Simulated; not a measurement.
# Charge state 0 of B_N in AlN (P6_3mc)

Wanted: the geometry of B_N at charge 0 in AlN (P6_3mc), and the states that it brings. We take a cell of 72 host atoms with 1 N taken out and 1 B put in.

Method: plane-wave PAW DFT, r2SCAN; relaxation and single points of a defect supercell.

## 1. The starting structure

The cell holds 72 atoms: 36 Al, 35 N and 1 B. Its edges and angles: a = 9.320 Å, b = 9.320 Å, c = 9.956 Å, α = 90.0°, β = 90.0°, γ = 120.0°. It derives from AlN (space group P6_3mc). Nearest the centre at fractional (0.556, 0.444, 0.440): B35 at 0.00 Å, Al26 at 1.89 Å, Al58 at 1.89 Å, Al34 at 1.89 Å, Al33 at 1.90 Å, N28 at 3.07 Å, N32 at 3.07 Å, N60 at 3.07 Å.

As a file:

```xyz
72
Lattice="9.3196 0.0000 0.0000 -4.6598 8.0710 0.0000 0.0000 0.0000 9.9565" Properties=species:S:1:pos:R:3 pbc="T T T"
Al    1.5533    0.8968    2.4852
Al    0.0000    1.7936    4.9743
N     1.5533    0.8968    4.3848
N     0.0000    1.7936    1.8957
Al    1.5533    0.8968    7.4634
Al    0.0000    1.7936    9.9525
N     1.5533    0.8968    9.3631
N     0.0000    1.7936    6.8739
Al    0.0000    3.5871    2.4852
Al   -1.5533    4.4839    4.9743
N     0.0000    3.5871    4.3848
N    -1.5533    4.4839    1.8957
Al    0.0000    3.5871    7.4634
Al   -1.5533    4.4839    9.9525
N     0.0000    3.5871    9.3631
N    -1.5533    4.4839    6.8739
Al   -1.5533    6.2774    2.4852
Al   -3.1065    7.1742    4.9743
N    -1.5533    6.2774    4.3848
N    -3.1065    7.1742    1.8957
Al   -1.5533    6.2774    7.4634
Al   -3.1065    7.1742    9.9525
N    -1.5533    6.2774    9.3631
N    -3.1065    7.1742    6.8739
Al    4.6598    0.8968    2.4852
Al    3.1065    1.7936    4.9743
N     4.6598    0.8968    4.3848
N     3.1065    1.7936    1.8957
Al    4.6598    0.8968    7.4634
Al    3.1065    1.7936    9.9525
N     4.6598    0.8968    9.3631
N     3.1065    1.7936    6.8739
Al    3.1065    3.5871    2.4852
Al    1.5533    4.4839    4.9743
B     3.1065    3.5871    4.3848
N     1.5533    4.4839    1.8957
Al    3.1065    3.5871    7.4634
Al    1.5533    4.4839    9.9525
N     3.1065    3.5871    9.3631
N     1.5533    4.4839    6.8739
Al    1.5533    6.2774    2.4852
Al    0.0000    7.1742    4.9743
N     1.5533    6.2774    4.3848
N     0.0000    7.1742    1.8957
Al    1.5533    6.2774    7.4634
Al    0.0000    7.1742    9.9525
N     1.5533    6.2774    9.3631
N     0.0000    7.1742    6.8739
Al    7.7663    0.8968    2.4852
Al    6.2130    1.7936    4.9743
N     7.7663    0.8968    4.3848
N     6.2130    1.7936    1.8957
Al    7.7663    0.8968    7.4634
Al    6.2130    1.7936    9.9525
N     7.7663    0.8968    9.3631
N     6.2130    1.7936    6.8739
Al    6.2130    3.5871    2.4852
Al    4.6598    4.4839    4.9743
N     6.2130    3.5871    4.3848
N     4.6598    4.4839    1.8957
Al    6.2130    3.5871    7.4634
Al    4.6598    4.4839    9.9525
N     6.2130    3.5871    9.3631
N     4.6598    4.4839    6.8739
Al    4.6598    6.2774    2.4852
Al    3.1065    7.1742    4.9743
N     4.6598    6.2774    4.3848
N     3.1065    7.1742    1.8957
Al    4.6598    6.2774    7.4634
Al    3.1065    7.1742    9.9525
N     4.6598    6.2774    9.3631
N     3.1065    7.1742    6.8739
```

The host's dielectric constants go in as inputs: (4.49, 4.49, 4.72) for the electrons alone, (8.15, 8.15, 9.65) with the ions, computed on the host (DFPT, PBEsol, on the r2SCAN cell), and a cell off the functional's own equilibrium shifts the ionic part.

The cell's shortest repeat is 9.3 Å.

The run is spin-polarised, with the moment locked to 2 μB.

## 2. Geometry, r2SCAN

Random displacements of about 0.05 Å break the site symmetry at the start, so that the relaxation can reach a distorted minimum if there is one. Forces are taken at one point at (¼, ¼, ¼). The moment is locked at 2 μB to get this spin state; other moments, where tried, are runs of their own.

File q0_M2.relax/input.yaml:

```yaml
crystal:
  lattice:
    - [9.31956554, 9.0e-08, 0.0]
    - [-4.65978284, 8.07098046, 0.0]
    - [0.0, 0.0, 9.95647772]
  atoms:
    - { symbol: Al, position: [0.22222222, 0.11111111, 0.24960167] }
    - { symbol: Al, position: [0.11111111, 0.22222222, 0.49960167] }
    - { symbol: "N", position: [0.22222222, 0.11111111, 0.44039833] }
    - { symbol: "N", position: [0.11111111, 0.22222222, 0.19039833] }
    - { symbol: Al, position: [0.22222222, 0.11111111, 0.74960167] }
    - { symbol: Al, position: [0.11111111, 0.22222222, 0.99960167] }
    - { symbol: "N", position: [0.22222222, 0.11111111, 0.94039833] }
    - { symbol: "N", position: [0.11111111, 0.22222222, 0.69039833] }
    - { symbol: Al, position: [0.22222222, 0.44444444, 0.24960167] }
    - { symbol: Al, position: [0.11111111, 0.55555556, 0.49960167] }
    - { symbol: "N", position: [0.22222222, 0.44444444, 0.44039833] }
    - { symbol: "N", position: [0.11111111, 0.55555556, 0.19039833] }
    - { symbol: Al, position: [0.22222222, 0.44444444, 0.74960167] }
    - { symbol: Al, position: [0.11111111, 0.55555556, 0.99960167] }
    - { symbol: "N", position: [0.22222222, 0.44444444, 0.94039833] }
    - { symbol: "N", position: [0.11111111, 0.55555556, 0.69039833] }
    - { symbol: Al, position: [0.22222222, 0.77777778, 0.24960167] }
    - { symbol: Al, position: [0.11111111, 0.88888889, 0.49960167] }
    - { symbol: "N", position: [0.22222222, 0.77777778, 0.44039833] }
    - { symbol: "N", position: [0.11111111, 0.88888889, 0.19039833] }
    - { symbol: Al, position: [0.22222222, 0.77777778, 0.74960167] }
    - { symbol: Al, position: [0.11111111, 0.88888889, 0.99960167] }
    - { symbol: "N", position: [0.22222222, 0.77777778, 0.94039833] }
    - { symbol: "N", position: [0.11111111, 0.88888889, 0.69039833] }
    - { symbol: Al, position: [0.55555556, 0.11111111, 0.24960167] }
    - { symbol: Al, position: [0.44444444, 0.22222222, 0.49960167] }
    - { symbol: "N", position: [0.55555556, 0.11111111, 0.44039833] }
    - { symbol: "N", position: [0.44444444, 0.22222222, 0.19039833] }
    - { symbol: Al, position: [0.55555556, 0.11111111, 0.74960167] }
    - { symbol: Al, position: [0.44444444, 0.22222222, 0.99960167] }
    - { symbol: "N", position: [0.55555556, 0.11111111, 0.94039833] }
    - { symbol: "N", position: [0.44444444, 0.22222222, 0.69039833] }
    - { symbol: Al, position: [0.55555556, 0.44444444, 0.24960167] }
    - { symbol: Al, position: [0.44444444, 0.55555556, 0.49960167] }
    - { symbol: B, position: [0.55555556, 0.44444444, 0.44039833] }
    - { symbol: "N", position: [0.44444444, 0.55555556, 0.19039833] }
    - { symbol: Al, position: [0.55555556, 0.44444444, 0.74960167] }
    - { symbol: Al, position: [0.44444444, 0.55555556, 0.99960167] }
    - { symbol: "N", position: [0.55555556, 0.44444444, 0.94039833] }
    - { symbol: "N", position: [0.44444444, 0.55555556, 0.69039833] }
    - { symbol: Al, position: [0.55555556, 0.77777778, 0.24960167] }
    - { symbol: Al, position: [0.44444444, 0.88888889, 0.49960167] }
    - { symbol: "N", position: [0.55555556, 0.77777778, 0.44039833] }
    - { symbol: "N", position: [0.44444444, 0.88888889, 0.19039833] }
    - { symbol: Al, position: [0.55555556, 0.77777778, 0.74960167] }
    - { symbol: Al, position: [0.44444444, 0.88888889, 0.99960167] }
    - { symbol: "N", position: [0.55555556, 0.77777778, 0.94039833] }
    - { symbol: "N", position: [0.44444444, 0.88888889, 0.69039833] }
    - { symbol: Al, position: [0.88888889, 0.11111111, 0.24960167] }
    - { symbol: Al, position: [0.77777778, 0.22222222, 0.49960167] }
    - { symbol: "N", position: [0.88888889, 0.11111111, 0.44039833] }
    - { symbol: "N", position: [0.77777778, 0.22222222, 0.19039833] }
    - { symbol: Al, position: [0.88888889, 0.11111111, 0.74960167] }
    - { symbol: Al, position: [0.77777778, 0.22222222, 0.99960167] }
    - { symbol: "N", position: [0.88888889, 0.11111111, 0.94039833] }
    - { symbol: "N", position: [0.77777778, 0.22222222, 0.69039833] }
    - { symbol: Al, position: [0.88888889, 0.44444444, 0.24960167] }
    - { symbol: Al, position: [0.77777778, 0.55555556, 0.49960167] }
    - { symbol: "N", position: [0.88888889, 0.44444444, 0.44039833] }
    - { symbol: "N", position: [0.77777778, 0.55555556, 0.19039833] }
    - { symbol: Al, position: [0.88888889, 0.44444444, 0.74960167] }
    - { symbol: Al, position: [0.77777778, 0.55555556, 0.99960167] }
    - { symbol: "N", position: [0.88888889, 0.44444444, 0.94039833] }
    - { symbol: "N", position: [0.77777778, 0.55555556, 0.69039833] }
    - { symbol: Al, position: [0.88888889, 0.77777778, 0.24960167] }
    - { symbol: Al, position: [0.77777778, 0.88888889, 0.49960167] }
    - { symbol: "N", position: [0.88888889, 0.77777778, 0.44039833] }
    - { symbol: "N", position: [0.77777778, 0.88888889, 0.19039833] }
    - { symbol: Al, position: [0.88888889, 0.77777778, 0.74960167] }
    - { symbol: Al, position: [0.77777778, 0.88888889, 0.99960167] }
    - { symbol: "N", position: [0.88888889, 0.77777778, 0.94039833] }
    - { symbol: "N", position: [0.77777778, 0.88888889, 0.69039833] }
  host:
    repeats: [3, 3, 2]
    atoms:
      - { symbol: Al, position: [0.66666667, 0.33333333, 0.49920333] }
      - { symbol: Al, position: [0.33333333, 0.66666667, 0.99920333] }
      - { symbol: "N", position: [0.66666667, 0.33333333, 0.88079667] }
      - { symbol: "N", position: [0.33333333, 0.66666667, 0.38079667] }
basis:
  ecutwfc: 500
  xc_grid: 2
hamiltonian:
  xc: r2scan
  pseudopotentials: { kind: paw, paw: { folder: soft_1 } }
kpoints:
  mp_grid: { grid: [1, 1, 1], shift: [0.25, 0.25, 0.25] }
magnetization:
  spin_polarized: true
  initial_magnetization: 2
  spin_locking: { lock_magnetization: hard }
scf:
  occupations: { method: fixed }
  max_iter: 80
output:
  forces: true
  charged_corrections:
    epsilon: [4.49, 4.49, 4.72]
    static_epsilon: [8.15, 8.15, 9.65]
    defect_position: [0.555556, 0.444444, 0.440398]
relax:
  f_tol: 0.02
  max_steps: 80
  random_displacement: { amplitude: 0.05, seed: 7906 }
checkpoint:
  write: "../q0_M2.relax.run"
  compress: false
  write_wavefunctions: true
  write_every: 100000
```

Launch:

```bash
dft run input.yaml --threads 4 --pin off --max-ram 7536MiB --backend cpu --events-out ev --progress --plain --runs-dir out
```

Numbers of over 12 decimals in the logs are rounded to 6 here.

Output:

```text
[... repeated set-up lines and file paths are left out, and long positions are rounded to six places ...]
Warning: This run holds its total moment fixed (magnetization.spin_locking.lock_magnetization: hard) and mixes its density by anderson or broyden (scf.mixing.algorithm, typed or taken by auto). [...]
Engine: dft, aarch64-unknown-linux-gnu
Pseudopotentials: kind: paw
Pseudopotential: Al, paw, valence charge 3, recommended cutoff 500 eV (meta_gga), soft_1/Al.paw
Pseudopotential: N, paw, valence charge 5, recommended cutoff 500 eV (meta_gga), soft_1/N.paw
Pseudopotential: B, paw, valence charge 3, recommended cutoff 500 eV (meta_gga), soft_1/B.paw
Functional definition: r2SCAN
  parameter k0 = 0.174
  parameter k1 = 0.065
  parameter a1 = 4.9479
  exchange = r2scan_x(k0 = k0, k1 = k1, a1 = a1)
  correlation = r2scan_c
Crystal: 72 atoms, lattice volume = 748.907 Å³
Basis set: ecut = 500 eV, 18913 PW (Γ), exchange–correlation on 144×144×150 points (8 copies of the dense FFT grid, shifted against one another)
Bands: 216, of which v1, the nominal top of the filled ones, is band 143 counted from 1 (142 counted from 0)
Symmetry: 1 space group operations
k-points: 1
Non-local potential: Al, projectors of the file, l = 0: 2, l = 1: 2, l = 2: 1
Non-local potential: N, projectors of the file, l = 0: 2, l = 1: 2, l = 2: 1
Non-local potential: B, projectors of the file, l = 0: 2, l = 1: 2, l = 2: 1
PAW form: soft (Blöchl's): semilocal exchange-correlation on the pseudo side does not see the compensation charge
PAW frozen core: Al, regenerated for the run's functional (the file was generated under x = pbe(κ = 0.804, μ = 0.219515), c = pbe(β = 0.066725))
PAW frozen core: N, regenerated for the run's functional (the file was generated under x = pbe(κ = 0.804, μ = 0.219515), c = pbe(β = 0.066725))
PAW frozen core: B, regenerated for the run's functional (the file was generated under x = pbe(κ = 0.804, μ = 0.219515), c = pbe(β = 0.066725))
PAW one-centre angular grid: Al, 302 points (default); XC on 160 Gauss nodes
PAW one-centre angular grid: N, 302 points (default); XC on 160 Gauss nodes
PAW one-centre angular grid: B, 302 points (default); XC on 223 of its mesh's 2233 points in the sphere
Initial density: superposition of atomic densities (chi_scale 0.1, normalization cell, long waves kept (reshape's long-wave potential 0.22 eV rms))
Starting moments: Σ|m| = 2 μB on 72 of 72 sites
Initial wavefunctions: pseudopotential atomic-orbital guess
Functional: x = r2scan, c = r2scan; τ floored in thin density (d = 2e-4 eV/Å³)
SCF iter   1: F=—  HF=-33224.118142 eV  |F-HF|=—  |Δ(HF+E_count)|=         —  Δρ=6.74e-2 (↑6.74e-2 ↓6.53e-2)  dr2=1.68e2  dr2_τ=4.71e0  dr2_m=2.22e-1  M=2.000 μB ∫|m|=2.003 μB  β_m=1.20  ethr=3.10e-3  ⟨swp⟩=5.0  Hψ=1366  notcnv=0  defer=134
preconditioner: auto → Resta (q_TF=auto, 2.324 Å⁻¹)  ε∞=3.3  [insulator: Δε(μ)=0.043 eV  Ē_g=15.024 eV  n_scr=144 (ndim 8)  ℏωp=22.9 eV  f_vac=0.000  ε∞_Penn≈3.3]
spin=Collinear: Resta preconditioning applied to the charge; magnetization (m = ρ↑ − ρ↓) channel mixes plain (no charge-response kernel on spin).
SCF iter   2: F=—  HF=-33191.890855 eV  |F-HF|=—  |Δ(HF+E_count)|=    3.22e1  Δρ=3.52e-2 (↑3.50e-2 ↓3.52e-2)  dr2=4.65e1  dr2_τ=3.47e-1  dr2_m=5.26e-2  M=2.000 μB ∫|m|=2.262 μB  β_m=1.20  ethr=3.10e-3  ⟨swp⟩=3.0  Hψ=747  notcnv=0  defer=141  κ⁻¹=1.0e0(r=1)
SCF iter   3: F=—  HF=-33186.976078 eV  |F-HF|=—  |Δ(HF+E_count)|=    4.91e0  Δρ=1.76e-2 (↑1.74e-2 ↓1.76e-2)  dr2=5.80e0  dr2_τ=6.49e-2  dr2_m=2.85e-2  M=2.000 μB ∫|m|=2.310 μB  β_m=1.20  ethr=3.10e-3  ⟨swp⟩=3.0  Hψ=901  notcnv=0  defer=139  κ⁻¹=6.3e-2(r=2)
SCF iter   4: F=—  HF=-33187.664205 eV  |F-HF|=—  |Δ(HF+E_count)|=   6.88e-1  Δρ=1.18e-2 (↑1.18e-2 ↓1.17e-2)  dr2=2.09e0  dr2_τ=3.05e-2  dr2_m=1.00e-3  M=2.000 μB ∫|m|=2.225 μB  β_m=1.20  ethr=2.03e-3  ⟨swp⟩=2.0  Hψ=595  notcnv=0  defer=142  κ⁻¹=6.8e-3(r=3)
SCF iter   5: F=—  HF=-33187.827974 eV  |F-HF|=—  |Δ(HF+E_count)|=   1.64e-1  Δρ=2.03e-3 (↑1.68e-3 ↓2.03e-3)  dr2=8.37e-2  dr2_τ=1.41e-3  dr2_m=2.63e-3  M=2.000 μB ∫|m|=2.176 μB  β_m=1.20  ethr=7.30e-4  ⟨swp⟩=2.0  Hψ=592  notcnv=0  defer=140  κ⁻¹=7.5e-4(r=4)
SCF iter   6: F=—  HF=-33187.844576 eV  |F-HF|=—  |Δ(HF+E_count)|=   1.66e-2  Δρ=1.20e-3 (↑1.02e-3 ↓1.20e-3)  dr2=3.20e-2  dr2_τ=3.29e-4  dr2_m=2.59e-4  M=2.000 μB ∫|m|=2.182 μB  β_m=1.20  ethr=2.93e-5  ⟨swp⟩=2.5  Hψ=596  notcnv=0  defer=142  κ⁻¹=1.7e-4(r=5)
SCF iter   7: F=—  HF=-33187.847457 eV  |F-HF|=—  |Δ(HF+E_count)|=   2.88e-3  Δρ=5.31e-4 (↑4.88e-4 ↓5.31e-4)  dr2=4.85e-3  dr2_τ=5.43e-5  dr2_m=7.12e-5  M=2.000 μB ∫|m|=2.188 μB  β_m=1.20  ethr=1.12e-5  ⟨swp⟩=3.0  Hψ=522  notcnv=0  defer=142  κ⁻¹=2.4e-5(r=6)
SCF iter   8: F=—  HF=-33187.847589 eV  |F-HF|=—  |Δ(HF+E_count)|=   1.32e-4  Δρ=3.26e-4 (↑2.87e-4 ↓3.26e-4)  dr2=2.19e-3  dr2_τ=1.42e-5  dr2_m=1.85e-5  M=2.000 μB ∫|m|=2.186 μB  β_m=1.20  ethr=1.70e-6  ⟨swp⟩=2.0  Hψ=582  notcnv=0  defer=142  κ⁻¹=6.2e-6(r=7)
SCF iter   9: F=—  HF=-33187.847753 eV  |F-HF|=—  |Δ(HF+E_count)|=   1.64e-4  Δρ=1.14e-4 (↑9.91e-5 ↓1.14e-4)  dr2=3.46e-4  dr2_τ=1.07e-6  dr2_m=4.09e-6  M=2.000 μB ∫|m|=2.185 μB  β_m=1.20  ethr=7.67e-7  ⟨swp⟩=2.5  Hψ=518  notcnv=0  defer=142  κ⁻¹=1.1e-6(r=8)
[...]
relax step   5: F+E_penalty+E_count = -33190.72499023 eV  Δ(F+E_penalty+E_count) = -1.249e-2 eV  max|allowed force component| = 8.014e-2 eV/Å  Δτ_max = 0.0203 Å  (8 SCF iters, dr2 threshold 1.79e-6 eV, accepted)
relax step   6: F+E_penalty+E_count = -33190.62917236 eV  Δ(F+E_penalty+E_count) = +9.582e-2 eV  max|allowed force component| = 6.914e-1 eV/Å  Δτ_max = 0.1047 Å  (10 SCF iters, dr2 threshold 4.01e-7 eV, rejected (line search))
relax step   7: F+E_penalty+E_count = -33190.72794279 eV  Δ(F+E_penalty+E_count) = -2.953e-3 eV  max|allowed force component| = 3.672e-2 eV/Å  Δτ_max = 0.0158 Å  (12 SCF iters, accepted)
relax step   8: F+E_penalty+E_count = -33190.70159351 eV  Δ(F+E_penalty+E_count) = +2.635e-2 eV  max|allowed force component| = 3.180e-1 eV/Å  Δτ_max = 0.0545 Å  (11 SCF iters, rejected (line search))
[...]
relax step   9: F+E_penalty+E_count = -33190.72845010 eV  Δ(F+E_penalty+E_count) = -5.073e-4 eV  max|allowed force component| = 1.391e-2 eV/Å  Δτ_max = 0.0066 Å  (11 SCF iters, accepted)
NSCF: frozen V_eff on 1 k-points
the band table was solved once a step of the walk had ended and its energy, with any forces and stress, was formed, with the checks that follow a solve (2372 applications of the Hamiltonian). They found nothing against the state; [...]
iter 1 solved again at ethr=6.07e-12 eV; its pass at ethr=3.10e-3 eV (dr2=1.74e-8 eV) is discarded
SCF iter   1: F=—  HF=-33190.728450 eV  |F-HF|=—  |Δ(HF+E_count)|=         —  Δρ=8.99e-7 (↑8.74e-7 ↓8.99e-7)  dr2=1.73e-8  dr2_τ=1.71e-10  dr2_m=5.11e-10  M=2.000 μB ∫|m|=2.180 μB  β_m=1.20  ethr=6.07e-12  ⟨swp⟩=1.0  Hψ=1204  notcnv=0
SCF iter   2: F=-33190.728450 eV  HF=-33190.728450 eV  |F-HF|=5.10e-9  |Δ(HF+E_count)|=   5.38e-9  Δρ=6.22e-7 (↑6.16e-7 ↓6.22e-7)  dr2=9.50e-9  dr2_τ=6.24e-11  dr2_m=5.60e-11  M=2.000 μB ∫|m|=2.180 μB  ethr=6.05e-12  ⟨swp⟩=3.0  Hψ=942  notcnv=0
SCF 10 converged in 2 iterations: F = -33190.728450 eV  dr2 = 9.50e-9
NSCF: frozen V_eff on 1 k-points
the band table was solved once a step of the walk had ended and its energy, with any forces and stress, was formed, with the checks that follow a solve (1580 applications of the Hamiltonian). They found nothing against the state; [...]
SCF converged after 2 iterations
Stability not checked: this state was not tested for a lower state beside it, because the mixer in use, unlike msr1, does not test its closes by its own steps (another_mixer; see scf.mixing.algorithm and scf.lower_state_search)
Magnetization: 2.0000 μB (144.0000 up, 142.0000 down)
Absolute magnetization: 2.1854 μB (∫|ρ↑−ρ↓|, with the PAW one-centre terms)
Spin contamination: 0.0128 ħ² per cell (⟨S²⟩ above its minimum at these occupations)
Per-site moments (μB) at R_I (Å): [(-0.000158211, 0.778070), (-5.873996645487392e-5, 0.775690), (0.0014345, 0.763240), [... 69 left out ...]
Free energy (F): -33190.728450 eV
Harris-Foulkes:  -33190.728450 eV  (|F-HF|=5.10e-9)
Internal energy: -33190.728450 eV  (E = F + TS)
E sigma→0 (E₀):  -33190.728450 eV
Fermi energy:    8.239177 (↑ 7.927970, ↓ 8.239177) eV
--- Per-component energies (eV) ---
  E_band       = 417.962029
  E_kinetic    = 5605.660042
  E_local      = -7484.424661  (includes V_loc(G=0)·N_el)
  E_nonlocal   = 1548.347557
  E_hartree    = 2799.323354
  E_xc         = -3441.794399
  E_vxc        = -4204.774522  (∫ρ·V_xc dr)
  E_paw        = -21730.632769  (= ΣΔE_a)
  E_vpaw       = -868.861984  (= ΣTr[D̂ρ^β])
  E_aug_tail   = 0.000415  (compensation charges beyond the density's cutoff)
  E_vtau       = 223.368407  (kinetic-family band-sum trace: ∫τ·v_τ [+ j·A + Jᵃ·Aᵃ] dr)
  E_ewald      = -10483.990887
  E_core_change = -3.217102  (= ΣΔE_core)
  E_smearing   = -0.000000  (= −TS)
  E_closure    = 0.000000  (closes the sum)
  Σ components = -33190.728450   (vs F -33190.728450, Δ=0.00e0)
--- Forces (eV/Å), atoms counted from 1 ---
  atom   1  Al    -0.00131757    -0.00067051    -0.00337677
  atom   2  Al    -0.00092645     0.00634364    -0.00079791
  [... 23 atoms left out ...]
  atom  26  Al    -0.00146264    -0.00129461     0.00208774
  [... 1 atom left out ...]
  atom  28  N     -0.00092053     0.00275794     0.00524731
  [... 3 atoms left out ...]
  atom  32  N      0.00289846    -0.00125184     0.00042292
  atom  33  Al     0.00509598     0.00528763     0.00178125
  atom  34  Al    -0.00465907    -0.01390451    -0.00462590
  atom  35  B     -0.00250824     0.00633214    -0.00548129
  [... 4 atoms left out ...]
  atom  40  N     -0.00246536     0.00409119     0.00354509
  [... 17 atoms left out ...]
  atom  58  Al     0.00656600    -0.01168207    -0.00435954
  [... 1 atom left out ...]
  atom  60  N      0.00063515     0.00124836    -0.00318798
  [... 3 atoms left out ...]
  atom  64  N     -0.00082126     0.00086839    -0.00191868
  [... 8 atoms left out ...]
  max |Σ_I F_I| component: 1.42e-2 eV/Å
--- Band table (eV) ---
  k-point 0 ↑: bands = ["-8.7825", "-8.4838", "-8.4414", "-8.3219", [... 208 left out ...] "17.7853", "17.8794", "17.9183", "18.0764"]
  k-point 0 ↓: bands = ["-8.7673", "-8.4693", "-8.4253", "-8.2985", [... 208 left out ...] "17.8432", "17.9385", "18.0190", "18.1603"]
--- Relaxed structure (9 steps of the walk, 7 accepted, 0 SCFs on fresh bases) ---
  F+E_penalty+E_count = -33190.72845010 eV   max|allowed force component| = 1.391e-2 eV/Å
  atoms:
    - { symbol: Al, position: [0.223538, 0.112478, 0.250707] }
    - { symbol: Al, position: [0.108392, 0.220516, 0.500071] }
    [... 23 atoms left out ...]
    - { symbol: Al, position: [0.428152, 0.205571, 0.509414] }
    [... 1 atom left out ...]
    - { symbol: N, position: [0.445357, 0.222837, 0.187845] }
    [... 3 atoms left out ...]
    - { symbol: N, position: [0.439708, 0.215202, 0.698085] }
    - { symbol: Al, position: [0.564434, 0.450307, 0.234326] }
    - { symbol: Al, position: [0.431523, 0.557139, 0.507466] }
    - { symbol: B, position: [0.553988, 0.440148, 0.442021] }
    [... 4 atoms left out ...]
    - { symbol: N, position: [0.441176, 0.556196, 0.695814] }
    [... 17 atoms left out ...]
    - { symbol: Al, position: [0.793956, 0.565875, 0.498131] }
    [... 1 atom left out ...]
    - { symbol: N, position: [0.786733, 0.560255, 0.182680] }
    [... 3 atoms left out ...]
    - { symbol: N, position: [0.779508, 0.556338, 0.690301] }
    [... 8 atoms left out ...]
```

The job ended after 8.1 min (4 threads of Arm Neoverse N1, shared host; peak memory 2.7 GiB).

(Part 1 of 2 ends here.)

[Logs are printed without paths, hosts, clocks, repeated set-up lines and the standing remarks that a program may print on its own settings, such as how far it seeks lower states.]

[Hosts, paths, dates, database ids (printed as entryN), source tags and the programs' standing remarks are cut or masked in the printed files.]

[A defect's name tells the site on which it was built; relaxed atoms can leave that site.]

[For some hosts the program warned that the k-mesh of the response run may be too coarse for force constants and the static dielectric constant; such warnings are not shown here.]
